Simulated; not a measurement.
## Li_i (8-fold void) in LiBr from one Python script

Aim: charge states, host run and transition levels of Li_i (8-fold void) in LiBr from one script on the program's Python interface. The model is a cell of 54 host atoms with 1 Li put in.

Main program and level: unnamed code; plane-wave PAW DFT, PBEsol; Python script: charge states of a defect supercell, host, and levels with image-charge correction and alignment.

### 1. The structure

The cell holds 55 atoms: 28 Li and 27 Br. Cell: a = 11.481 Å, b = 11.481 Å, c = 11.481 Å, α = 60.0°, β = 60.0°, γ = 60.0°. It derives from LiBr (space group Fm-3m). Nearest the centre at fractional (0.917, 0.250, 0.250): Li55 at 0.00 Å, Br2 at 2.34 Å, Li9 at 2.34 Å, Br40 at 2.34 Å, Li3 at 2.34 Å, Br44 at 2.34 Å, Li7 at 2.34 Å, Li45 at 2.34 Å.

Structure file:

```xyz
55
Lattice="0.0000 8.1180 8.1180 8.1180 0.0000 8.1180 8.1180 8.1180 0.0000" Properties=species:S:1:pos:R:3 pbc="T T T"
Li    0.0000    0.0000    0.0000
Br    2.7060    2.7060    2.7060
Li    2.7060    2.7060    0.0000
Br    5.4120    5.4120    2.7060
Li    5.4120    5.4120    0.0000
Br    8.1180    8.1180    2.7060
Li    2.7060    0.0000    2.7060
Br    5.4120    2.7060    5.4120
Li    5.4120    2.7060    2.7060
Br    8.1180    5.4120    5.4120
Li    8.1180    5.4120    2.7060
Br   10.8239    8.1180    5.4120
Li    5.4120    0.0000    5.4120
Br    8.1180    2.7060    8.1180
Li    8.1180    2.7060    5.4120
Br   10.8239    5.4120    8.1180
Li   10.8239    5.4120    5.4120
Br   13.5299    8.1180    8.1180
Li    0.0000    2.7060    2.7060
Br    2.7060    5.4120    5.4120
Li    2.7060    5.4120    2.7060
Br    5.4120    8.1180    5.4120
Li    5.4120    8.1180    2.7060
Br    8.1180   10.8239    5.4120
Li    2.7060    2.7060    5.4120
Br    5.4120    5.4120    8.1180
Li    5.4120    5.4120    5.4120
Br    8.1180    8.1180    8.1180
Li    8.1180    8.1180    5.4120
Br   10.8239   10.8239    8.1180
Li    5.4120    2.7060    8.1180
Br    8.1180    5.4120   10.8239
Li    8.1180    5.4120    8.1180
Br   10.8239    8.1180   10.8239
Li   10.8239    8.1180    8.1180
Br   13.5299   10.8239   10.8239
Li    0.0000    5.4120    5.4120
Br    2.7060    8.1180    8.1180
Li    2.7060    8.1180    5.4120
Br    5.4120   10.8239    8.1180
Li    5.4120   10.8239    5.4120
Br    8.1180   13.5299    8.1180
Li    2.7060    5.4120    8.1180
Br    5.4120    8.1180   10.8239
Li    5.4120    8.1180    8.1180
Br    8.1180   10.8239   10.8239
Li    8.1180   10.8239    8.1180
Br   10.8239   13.5299   10.8239
Li    5.4120    5.4120   10.8239
Br    8.1180    8.1180   13.5299
Li    8.1180    8.1180   10.8239
Br   10.8239   10.8239   13.5299
Li   10.8239   10.8239   10.8239
Br   13.5299   13.5299   13.5299
Li    4.0590    9.4709    9.4709
```

Known beforehand: the electronic dielectric constant, 3.56, and the static one, 12.63, computed on the host (DFPT, PBEsol).

The cell's shortest repeat is 11.5 Å.

### 2. The script

The script is meant to run each charge state in one cell with one kind of occupations, so that the energies compare, and then the host's unit cell on the matching mesh, with a search for its band edges. The last call forms corrections, levels and formation energies from the saved runs.

Input file run.py:

```python
import dft as az
from dft.input_file.blocks import ChemicalPotentialInput, HostRunInput, PlaceLevelsInput

# Li_i (8-fold void) in LiBr
STATES = [(-1, None), (0, 1), (1, None)]  # charge, total moment
EPSILON, STATIC = 3.56, 12.63

host = az.Crystal.from_extxyz("host.extxyz")
defect = (
    host.supercell(3, 3, 3)
    .atom("Li", (2.750001, 0.75, 0.75), symmetry=False)
)


def settings(calculation):
    return calculation.functional("pbesol").basis(420, xc_grid=2, grid_basis="typed")


runs = []
for charge, moment in STATES:
    name = f"q{charge:+d}_m{moment}.run"
    state = settings(defect.calculation()).kpoints(1, 1, 1, shift=(0.25, 0.25, 0.25)).occupations("fermi_dirac", width=0.01)
    state = state.charge(charge).scf(max_iterations=100)
    if moment is not None:
        state = state.spin("collinear", total=moment, lock="hard")
    state = state.charged_corrections(epsilon=EPSILON, static_epsilon=STATIC, defect_position=(0.916667, 0.25, 0.25)).forces()
    state = state.relax(force_tolerance=0.02, max_steps=80, displacement_amplitude=0.05, displacement_seed=5792)
    try:
        outcome = state.band_table().checkpoint(write=name).run(threads=4, pin="off", max_ram="7360MiB")
    except (az.NonConvergedError, az.RefusalError) as failure:
        print(f"{name}: {type(failure).__name__}: {str(failure)[:300]}")
        continue
    report = outcome.report
    runs.append(name)
    print(f"{name}: F = {report['free_energy_ev']:.4f} eV, moment {report['magnetization_mub']:.3f}, {report['n_iterations']} iterations in the last SCF")

bulk = settings(host.calculation()).kpoints(3, 3, 3, shift=(0.25, 0.25, 0.25), path=["VBM", "CBM"], intervals=1).occupations("fixed").scf(self_checks="high").forces()
outcome = bulk.basis(precision="f64").checkpoint(write="host.run").run(threads=4, pin="off", max_ram="7360MiB")
print(f"bulk: F = {outcome.report['free_energy_ev']:.4f} eV, band edges {outcome.report['band_edges_ev']}")

potentials = {
    "Li": ChemicalPotentialInput(energy=-202.99658, dataset="<sha256 of the dataset>"),  # bcc
}
levels = az.place_levels(PlaceLevelsInput(host=HostRunInput(run="host.run"), states=runs, chemical_potentials=potentials))
for level in levels.record.defects[0].levels:
    print(f"({level.upper_charge:+d}/{level.lower_charge:+d}) at {level.above_valence_ev:.3f} eV above the valence edge")
print(levels)
```

Input file host.extxyz:

```
2
Lattice="9.837092992223376e-34 2.7059846827099694 2.7059846827099694 2.7059846827099694 8.662132455922504e-34 2.7059846827099694 2.7059846827099694 2.7059846827099694 5.760795365906904e-34" Properties=species:S:1:pos:R:3 pbc="T T T"
Li       0.00000000       0.00000000       0.00000000
Br       2.70598468       2.70598468       2.70598468
```

Run with:

```
> python run.py
```

Numbers of over 12 decimals in the logs are rounded to 6 here.

The program printed:

```text
[... repeated set-up lines and file paths are left out, and long positions are rounded to six places ...]
DeckWarning: crystal.symmetry: narrowed to the stabiliser of the k-point mesh — unitary ops 48 → 12; [...]
q-1_mNone.run: F = -79641.7491 eV, moment 0.000, 6 iterations in the last SCF
q+0_m1.run: F = -79649.4183 eV, moment 1.000, 6 iterations in the last SCF
q+1_mNone.run: F = -79657.0836 eV, moment 0.000, 5 iterations in the last SCF
bulk: F = -2942.5433 eV, band edges [2.399323, 7.674291]
(+1/+0) at 4.992 eV above the valence edge
(+0/-1) at 5.006 eV above the valence edge
(+1/0) 4.992 eV above the valence edge, in the conduction band
(0/-1) 5.006 eV above the valence edge (+5.233 eV without the band-filling correction), in the conduction band
formation energy of charge +1: -2.745 eV with the Fermi level at the valence edge
formation energy of charge 0: +2.248 eV with the Fermi level at the valence edge
formation energy of charge -1: +7.254 eV with the Fermi level at the valence edge
  edges by pbesol, gap 4.966 eV; the host is sampled to repeats of 11.48 Å
  the defect's cells are sampled to repeats of 11.48 Å, like sampling
  charge +1: -79656.8385 eV with its correction of +0.245 eV, at epsilon 12.63, aligned at sites: +0.0840 eV, mean over 22 atomic sites at or beyond 5.74 Å from the defect at [0.9167, 0.2500, 0.2500], with +0.000000 for the charge's moments and without [...]
  charge 0: +0.000 eV for its dipole among its images, +0.000 omitted
  charge -1: -79641.7570 eV with its correction of -0.008 eV, at epsilon 12.63, aligned at sites: +0.1689 eV, mean over 22 atomic sites at or beyond 5.74 Å from the defect at [0.9167, 0.2500, 0.2500], with +0.000000 for the charge's moments and without [...]
  of states[2] (q+1_mNone.run): how wide its charge is, is not read beside other atoms or cores, and a band state would take no correction. [...]
  of states[1] (q+0_m1.run): its displacements don't fall off away from the defect: farther atoms stand 0.025 Å off the host's places. [...]
  of states[0] (q-1_mNone.run): how wide its charge is, is not read beside other atoms or cores, and a band state would take no correction. [...]
```

Run time: 3.2 min. Hardware: 4 threads of Arm Neoverse V2, shared host; peak memory 0.38 GiB; 12 min of CPU time.

Formation energy by charge state (elemental references; gap 4.97 eV):

```tsv
charge	at valence top (eV)	at conduction bottom (eV)
+1	-2.75	2.22
0	2.25	2.25
−1	7.25	2.29
```

| Fermi level (eV) | lowest formation energy (eV) |
| --- | --- |
| 0.00 | -2.75 |
| 0.45 | -2.29 |
| 0.90 | -1.84 |
| 1.35 | -1.39 |
| 1.80 | -0.94 |
| 2.26 | -0.49 |
| 2.71 | -0.03 |
| 3.16 | 0.42 |
| 3.61 | 0.87 |
| 4.06 | 1.32 |
| 4.51 | 1.77 |
| 4.97 | 2.22 |

Charge +1 is the lowest state across the whole gap, so no transition level lies in it.

### 3. Summary of results

* gap of the host: 4.97 eV
* level (plus 1/0): 4.99 eV from the valence top, at or inside a band
* level (0/minus 1): 5.01 eV from the valence top, at or inside a band

The script places no level clear of the bands, in a gap of 4.97 eV. (+1/0) and (0/−1) fall at or inside a band, where the carrier may not be bound to the defect. The image-charge corrections reach 0.24 eV. A band-filling term moves a level by 0.23 eV more. It also warns that far atoms have moved. The edges that the host run prints, 5.27 eV apart, are those of its mesh; the gap comes from the search along the path. The output names a band-filling correction: at some charge a carrier sits in a host band. Under elemental-reference conditions the lowest formation energy of the charges run is negative for Fermi levels from 0.00 to 2.74 eV. Only the listed charges were run, so further levels can't show. Keep in mind: one k-point off the zone centre stands for the whole zone; PBEsol makes the gap too small and tends to spread out bound carriers.

[Logs are printed without paths, hosts, clocks, repeated set-up lines and the standing remarks that a program may print on its own settings, such as how far it seeks lower states.]

[Hosts, paths, dates, database ids (printed as entryN), source tags and the programs' standing remarks are cut or masked in the printed files.]

[For some hosts the program warned that the k-mesh of the response run may be too coarse for force constants and the static dielectric constant; such warnings are not shown here.]
